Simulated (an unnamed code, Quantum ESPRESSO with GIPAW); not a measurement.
# KNbF6: working out the 39K quadrupolar coupling

A plane-wave PAW calculation (PBEsol, the unnamed code) gives this electric field gradient, in 10²¹ V/m² and Cartesian axes, at one K site of KNbF6 (atom 3; KF8; site symmetry -42m):

```
     -0.2831        0.0000        0.0000
      0.0000       -0.2831        0.0000
      0.0000        0.0000        0.5661
```

39K has spin 3/2, Q = 0.0603 barn and |γ|/2π = 1.9893 MHz/T. The cell is the P-4c2 form of a database entry, atoms and cell relaxed, static and at 0 K. The PAW files were made for PBE.

**Task.** Find C_Q, η_Q and ν_Q, and the shift and width of the central transition under fast MAS at 11.7 T and 14.1 T.

1. The tensor is symmetric and traceless. Its eigenvalues, ordered by size, are V_xx = -0.2831, V_yy = -0.2831 and V_zz = 0.5661.

2. η_Q = (V_xx − V_yy)/V_zz = 0.000.

3. C_Q = eQV_zz/h. One unit of 10²¹ V/m² with one barn gives 24.18 MHz, so C_Q = 24.18 × 0.0603 × 0.5661 = 0.825 MHz. A spectrum shows its size, not its sign.

4. ν_Q = 3C_Q/[2I(2I−1)] = 0.413 MHz in size, and P_Q = |C_Q|√(1 + η²/3) = 0.825 MHz.

5. The resonances lie at ν0 = 23.28 and 28.05 MHz, so ν_Q/ν0 is 0.018 at most and second order holds. The centre of gravity moves by δ_Q = −(3/40)(P_Q/ν0)² F × 10⁶ ppm, with F = [I(I+1) − 3/4]/[I²(2I−1)²] = 0.3333: -31.4 ppm at 11.7 T and -21.6 ppm at 14.1 T.

6. Summing the second-order term over orientations gives a full width of 67.4 ppm (1.6 kHz) and 46.4 ppm (1.3 kHz). In ppm both fall as 1/B²: (11.7/14.1)² = 0.689. The spinning rate must pass the static width for this shape to show cleanly.

Measured cost: 8.1 s on 4 threads of Arm Neoverse V1, shared host (unnamed code, SCF and fields at the nuclei, PBEsol, KNbF6, 16 atoms, k-mesh 4×4×3, cutoff 420 eV).

[Banner, clock, file and message-heading lines were taken out of the pw.x and gipaw.x logs.]

[Logs are printed without paths, hosts, clocks, repeated set-up lines and the standing remarks that a program may print on its own settings, such as how far it seeks lower states.]

[Hosts, paths, dates, database ids (printed as entryN), source tags and the programs' standing remarks are cut or masked in the printed files.]

[This study's Quantum ESPRESSO runs used a patched development version (8.0dev).]
